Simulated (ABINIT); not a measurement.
## CsHgF3 (Pm-3m): G0W0 with ABINIT, start to end

How does a plane-wave GW calculation on CsHgF3 (Pm-3m) run from the first input to the gap?

Method: LDA and many-body steps on it, plane waves, in ABINIT 10.8.3.

### Step 1. The structure

Symmetry: Pm-3m, No. 221, cubic system. The conventional cell has a = 4.570 Å, b = 4.570 Å, c = 4.570 Å, α = 90.00°, β = 90.00°, γ = 90.00°. Cs has 12 F at 3.23 Å nearest. Nearest to Hg lie 6 F at 2.29 Å. F has 2 Hg at 2.29 Å and 4 Cs at 3.23 Å nearest. Farther neighbours and most contacts between anions are not listed.

The cell and positions come from the Crystallography Open Database and are kept as given unless a step says otherwise. Spin-orbit coupling is left out unless a step names it.

### Step 2. Ground state

This step: ABINIT 10.8.3; DFT, LDA, plane waves, norm-conserving pseudopotentials.

The ground-state density comes first.

Contents of run.abi:

```
acell 3*1.0 Angstrom
rprim 
  4.570000000000 0.000000000000 0.000000000000
  0.000000000000 4.570000000000 0.000000000000
  0.000000000000 0.000000000000 4.570000000000
ntypat 3
znucl 55 80 9
natom 5
typat 1 2 3 3 3
xred 
  0.000000000000 0.000000000000 0.000000000000
  0.500000000000 0.500000000000 0.500000000000
  0.000000000000 0.500000000000 0.500000000000
  0.500000000000 0.000000000000 0.500000000000
  0.500000000000 0.500000000000 0.000000000000
pp_dirpath "pseudos"
pseudos "Cs.upf, Hg.upf, F.upf"
ecut 36
ngkpt 4 4 4
nshiftk 1
shiftk 0 0 0
kptopt 1
chksymbreak 0
nband 31
occopt 1
tolvrs 1e-10
nstep 60
prtwf 0
optforces 0
optstress 0
indata_prefix "in"
outdata_prefix "out"
tmpdata_prefix "tmp"
```

Command:

```
$ OMP_NUM_THREADS=1 mpirun -n 8 abinit run.abi > log
```

Numbers of over 12 decimals in the logs are rounded to 6 here.

What it wrote:

```text
.Version 10.8.3 of ABINIT. v10.8.2 released Aug 2026.

 Symmetries : space group Pm -3 m (#221); Bravais cP (primitive cubic)
================================================================================
 Values of the parameters that define the memory need of the present run
     intxc =       0    ionmov =       0      iscf =       7    lmnmax =       8
     lnmax =       8     mgfft =      48  mpssoang =       4    mqgrid =    3001
     natom =       5  nloc_mem =       1    nspden =       1   nspinor =       1
    nsppol =       1      nsym =      48    n1xccc =    2501    ntypat =       3
    occopt =       1   xclevel =       1
-    mband =          31        mffmem =           1         mkmem =           2
       mpw =        6672          nfft =      110592          nkpt =          10
================================================================================
  Rough estimation (10% accuracy) of disk space for files :
================================================================================

--------------------------------------------------------------------------------
------------- Echo of variables that govern the present computation ------------
--------------------------------------------------------------------------------
 -outvars: echo values of preprocessed input variables --------
            acell      1.8897261259E+00  1.8897261259E+00  1.8897261259E+00 Bohr

      chksymbreak           0
             ecut      3.60000000E+01 Hartree
-          fftalg         312

              ixc       -1012
              kpt      0.00000000E+00  0.00000000E+00  0.00000000E+00
                       2.50000000E-01  0.00000000E+00  0.00000000E+00
                       5.00000000E-01  0.00000000E+00  0.00000000E+00
                       2.50000000E-01  2.50000000E-01  0.00000000E+00
                       5.00000000E-01  2.50000000E-01  0.00000000E+00
                       5.00000000E-01  5.00000000E-01  0.00000000E+00
                       2.50000000E-01  2.50000000E-01  2.50000000E-01
                       5.00000000E-01  2.50000000E-01  2.50000000E-01
                       5.00000000E-01  5.00000000E-01  2.50000000E-01
                       5.00000000E-01  5.00000000E-01  5.00000000E-01
         kptrlatt        4    0    0      0    4    0      0    0    4
          kptrlen      3.45441936E+01
P           mkmem           2
            natom           5
            nband          31
            ngfft          48      48      48
             nkpt          10
            nstep          60
             nsym          48
           ntypat           3
              occ      2.000000  2.000000  2.000000  2.000000  2.000000  2.000000
                       2.000000  2.000000  2.000000  2.000000  2.000000  2.000000
                       2.000000  2.000000  2.000000  2.000000  2.000000  2.000000
                       2.000000  2.000000  2.000000  2.000000  2.000000  2.000000
                       2.000000  0.000000  0.000000  0.000000  0.000000  0.000000
                       0.000000
        optforces           0
        optstress           0
            prtwf           0
            rprim      4.5700000000E+00  0.0000000000E+00  0.0000000000E+00
                       0.0000000000E+00  4.5700000000E+00  0.0000000000E+00
[...]
spgroup         221

           tolvrs      1.00000000E-10

             xred      0.0000000000E+00  0.0000000000E+00  0.0000000000E+00
[...]
znucl       55.00000   80.00000    9.00000

================================================================================

 chkinp: Checking input parameters for consistency.

================================================================================
== DATASET  1 ==================================================================
-   mpi_nproc: 8, omp_nthreads: 1 (-1 if OMP is not activated)
-    --> not optimal distribution: autoparal keyword recommended in input file <--

--- !DatasetInfo
iteration_state: {dtset: 1, }
dimensions: {natom: 5, nkpt: 10, mband: 31, nsppol: 1, nspinor: 1, nspden: 1, mpw: 6672, }
cutoff_energies: {ecut:  36.0, pawecutdg:  -1.0, }
electrons: {nelect:   5.00000000E+01, charge:   0.00000000E+00, occopt:   1.00000000E+00, tsmear:   1.00000000E-02, }

 Real(R)+Recip(G) space primitive vectors, cartesian coordinates (Bohr,Bohr^-1):
 R(1)=  8.6360484  0.0000000  0.0000000  G(1)=  0.1157937  0.0000000  0.0000000
 R(2)=  0.0000000  8.6360484  0.0000000  G(2)=  0.0000000  0.1157937  0.0000000
 R(3)=  0.0000000  0.0000000  8.6360484  G(3)=  0.0000000  0.0000000  0.1157937
 Unit cell volume ucvol=  6.4408799E+02 bohr^3
 Angles (23,13,12)=  9.00000000E+01  9.00000000E+01  9.00000000E+01 degrees

 getcut: wavevector=  0.0000  0.0000  0.0000  ngfft=  48  48  48
         ecut(hartree)=     36.000   => boxcut(ratio)=   2.05783

--- Pseudopotential description ------------------------------------------------
- Cs Generated using ONCVPSP code by D. R. Hamann
- 55.00000   9.00000  201201                  znucl, zion, pspdat
12 -1012 3 -1 2328                            pspcod,pspxc,lmax,lloc,mmax
     nproj     2     2     2     2
  pspatm : epsatm=   21.68725381
         --- l  ekb(1:nproj) -->
[...]
pspatm: atomic psp has been read  and splines computed

- Hg Generated using ONCVPSP code by D. R. Hamann
- 80.00000  20.00000  180309                  znucl, zion, pspdat
12 -1012 3 -1 1232                            pspcod,pspxc,lmax,lloc,mmax
     nproj     2     2     2     1
  pspatm : epsatm=   30.57019117
         --- l  ekb(1:nproj) -->
[...]
3    0.991314
 pspatm: atomic psp has been read  and splines computed

- F Generated using ONCVPSP code by D. R. Hamann
-  9.00000   7.00000  201202                  znucl, zion, pspdat
12 -1012 2 -1 824                             pspcod,pspxc,lmax,lloc,mmax
     nproj     2     2     1     0
  pspatm : epsatm=    4.94580260
         --- l  ekb(1:nproj) -->
[...]
2   -2.364936
 pspatm: atomic psp has been read  and splines computed

   3.35474264E+03                                ecore*ucvol(ha*bohr**3)
--------------------------------------------------------------------------------

_setup2: Arith. and geom. avg. npw (full set) are    6642.078    6642.036

================================================================================

--- !BeginCycle
iteration_state: {dtset: 1, }
solver: {iscf: 7, nstep: 60, nline: 4, wfoptalg: 0, }
tolerances: {tolvrs: 1.00E-10, }

     iter   Etot(hartree)      deltaE(h)  residm     vres2
 ETOT  1  -263.39951945416    -2.634E+02 1.992E-01 6.467E+02
 ETOT  2  -263.80690643829    -4.074E-01 1.363E-02 4.675E+02
 ETOT  3  -263.98293550055    -1.760E-01 1.747E-02 4.340E+01
 ETOT  4  -263.99682600935    -1.389E-02 7.806E-04 2.796E+00
 ETOT  5  -263.99729556339    -4.696E-04 2.712E-04 4.507E-01
 ETOT  6  -263.99737911463    -8.355E-05 3.285E-04 1.780E-02
 ETOT  7  -263.99738065954    -1.545E-06 6.113E-05 2.974E-03
 ETOT  8  -263.99738097685    -3.173E-07 2.866E-04 6.999E-05
 ETOT  9  -263.99738099396    -1.711E-08 4.918E-05 4.653E-07
 ETOT 10  -263.99738099405    -8.356E-11 2.126E-04 1.221E-08
 ETOT 11  -263.99738099407    -2.092E-11 3.364E-05 9.513E-10
 ETOT 12  -263.99738099410    -2.757E-11 1.343E-04 6.090E-12

 At SCF step   12       vres2   =  6.09E-12 < tolvrs=  1.00E-10 =>converged.

--- !ResultsGS
iteration_state: {dtset: 1, }
comment   : Summary of ground state results
lattice_vectors:
- [  8.6360484,   0.0000000,   0.0000000, ]
- [  0.0000000,   8.6360484,   0.0000000, ]
- [  0.0000000,   0.0000000,   8.6360484, ]
lattice_lengths: [   8.63605,    8.63605,    8.63605, ]
lattice_angles: [ 90.000,  90.000,  90.000, ] # degrees, (23, 13, 12)
lattice_volume:   6.4408799E+02
convergence: {deltae: -2.757E-11, res2:  6.090E-12, residm:  1.343E-04, diffor:  0.000E+00, }
etotal    :  -2.63997381E+02
entropy   :   0.00000000E+00
fermie    :   9.12950212E-02
cartesian_stress_tensor: null
pressure_GPa: null
xred      :
- [  0.0000E+00,   0.0000E+00,   0.0000E+00, Cs]
- [  5.0000E-01,   5.0000E-01,   5.0000E-01, Hg]
- [  0.0000E+00,   5.0000E-01,   5.0000E-01,  F]
- [  5.0000E-01,   0.0000E+00,   5.0000E-01,  F]
- [  5.0000E-01,   5.0000E-01,   0.0000E+00,  F]
cartesian_forces: null
force_length_stats: {min: null, max: null, mean: null, }

 Integrated electronic density in atomic spheres:
 ------------------------------------------------
 Atom  Sphere_radius  Integrated_density
[...]
================================================================================

 ----iterations are completed or convergence reached----

 Mean square residual over all n,k,spin=   43.628E-08; max=  13.426E-05
 reduced coordinates (array xred) for    5 atoms
       0.000000000000      0.000000000000      0.000000000000
       0.500000000000      0.500000000000      0.500000000000
       0.000000000000      0.500000000000      0.500000000000
       0.500000000000      0.000000000000      0.500000000000
       0.500000000000      0.500000000000      0.000000000000
 rms dE/dt=  0.0000E+00; max dE/dt=  0.0000E+00; dE/dt below (all hartree)
    1       0.000000000000      0.000000000000      0.000000000000
    2       0.000000000000      0.000000000000      0.000000000000
    3       0.000000000000      0.000000000000      0.000000000000
    4       0.000000000000      0.000000000000      0.000000000000
    5       0.000000000000      0.000000000000      0.000000000000

 cartesian coordinates (angstrom) at end:
    1      0.000000     0.000000     0.000000
    2      2.285000     2.285000     2.285000
    3      0.000000     2.285000     2.285000
    4      2.285000     0.000000     2.285000
    5      2.285000     2.285000     0.000000
 length scales=  1.889726125908  1.889726125908  1.889726125908 bohr
              =  1.000000000000  1.000000000000  1.000000000000 angstroms
 prteigrs : about to open file out_EIG
 Fermi (or HOMO) energy (hartree) =   0.09130   Average Vxc (hartree)=  -0.37356
 Eigenvalues (hartree) for nkpt=  10  k points:
 kpt#   1, nband= 31, wtk=  0.01563, kpt=  0.0000  0.0000  0.0000 (reduced coord)
  -4.05065   -2.14811   -2.14811   -2.14811   -0.68346   -0.67148   -0.67148   -0.60483
  -0.12760   -0.12760   -0.12760   -0.06978   -0.06978   -0.06978   -0.05117   -0.05117
  -0.04645   -0.04645   -0.04645    0.00272    0.00272    0.00272    0.01275    0.01275
   0.01275    0.10765    0.32825    0.32825    0.37197    0.43268    0.43268
 prteigrs : prtvol=0 or 1, do not print more k-points.

--- !EnergyTerms
iteration_state     : {dtset: 1, }
comment             : Components of total free energy in Hartree
kinetic             :  1.01292080820509E+02
hartree             :  8.69348142590353E+01
xc                  : -5.05098878672826E+01
Ewald energy        : -1.47206063193552E+02
psp_core            :  5.20851604563557E+00
local_psp           : -2.60827057885779E+02
non_local_psp       :  1.11021682733720E+00
total_energy        : -2.63997380994097E+02
total_energy_eV     : -7.18373470215777E+03
band_energy         : -2.78750519096595E+01

== END DATASET(S) ==============================================================
================================================================================

 -outvars: echo values of variables after computation  --------
           etotal     -2.6399738099E+02
            nband          31
             nkpt          10
          spgroup         221
 [... the other variables as echoed above ...]

 Calculation completed.
```

Run time: 50 s. Hardware: 8 MPI ranks of Arm Neoverse N1, shared host; peak memory 0.65 GiB; 6.7 min of CPU time.

Numbers from this step:

```
total energy               : -7183.7347 eV
gap                        : 0.4449 eV
k of the valence top       : 0.5, 0.5, 0.25
k of the conduction bottom : 0, 0, 0
least direct gap           : 2.582 eV
```

The gap is indirect, with the least direct gap 2.14 eV higher.

(Part 1 of 3 ends here.)

[Paths, hosts, dates, memory and timing lines, banners, echoed tables and standing remarks are left out of the program output.]

[Logs are printed without paths, hosts, clocks, repeated set-up lines and the standing remarks that a program may print on its own settings, such as how far it seeks lower states.]

[Runs of the session that timed out or met a known fault of the program may be left out.]

[Hosts, paths, dates, database ids (printed as entryN), source tags and the programs' standing remarks are cut or masked in the printed files.]

[G0W0 gaps are taken among the corrected bands and points alone; a level outside them can change the order at an edge.]

[Where the unnamed code stands beside ABINIT at settings called matched, ABINIT's density can come from a denser mesh and the files from another edition; pairs whose starting gaps differed by over 0.03 eV were left out, so agreement reads better than it is.]
